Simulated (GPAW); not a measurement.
An input for GPAW 26.7.0 (AlAs (P6_3mc)):

```python
import json
import numpy as np
from gpaw.mpi import world
from gpaw.response.g0w0 import G0W0

gw = G0W0('full.gpw',
    filename='gw',
    kpts=[0, 21],
    bands=(6, 10),
    ecut=48,
    nbands=68,
    integrate_gamma='WS',
    ppa=True)
gw.calculate()
res = {mode: {k: v for k, v in r.items() if k != 'sigma_eskwn'}
       for mode, r in gw.all_results.items()}

if world.rank == 0:
    with open('result.json', 'w') as f:
        json.dump(res, f, default=lambda x: x.tolist())
```

```sh
mpirun -n 4 gpaw python run.py
```

The stored states that it reads are on a 6×6×4 mesh. The structure is hexagonal, space group P6_3mc (No. 186). Conventional cell: a = 4.002 Å, b = 4.002 Å, c = 6.578 Å, α = 90.00°, β = 90.00°, γ = 120.00°. Al has 4 As at 2.45 to 2.46 Å nearest. Nearest to As lie 4 Al at 2.45 to 2.46 Å. Farther neighbours are not listed.

Question: How long will it take on 4 MPI ranks of Arm Neoverse N1, shared host, and how much memory?

It took 2 min; on shared hardware allow 59 s to 4 min. Peak host memory was 1.4 GiB.

The screening grows as filled bands × empty bands × pairs of k points, times the square of the screening basis for the matrix.

[Paths, hosts, dates, memory and timing lines, banners, echoed tables and standing remarks are left out of the program output.]

[Logs are printed without paths, hosts, clocks, repeated set-up lines and the standing remarks that a program may print on its own settings, such as how far it seeks lower states.]

[Runs of the session that timed out or met a known fault of the program may be left out.]

[Hosts, paths, dates, database ids (printed as entryN), source tags and the programs' standing remarks are cut or masked in the printed files.]
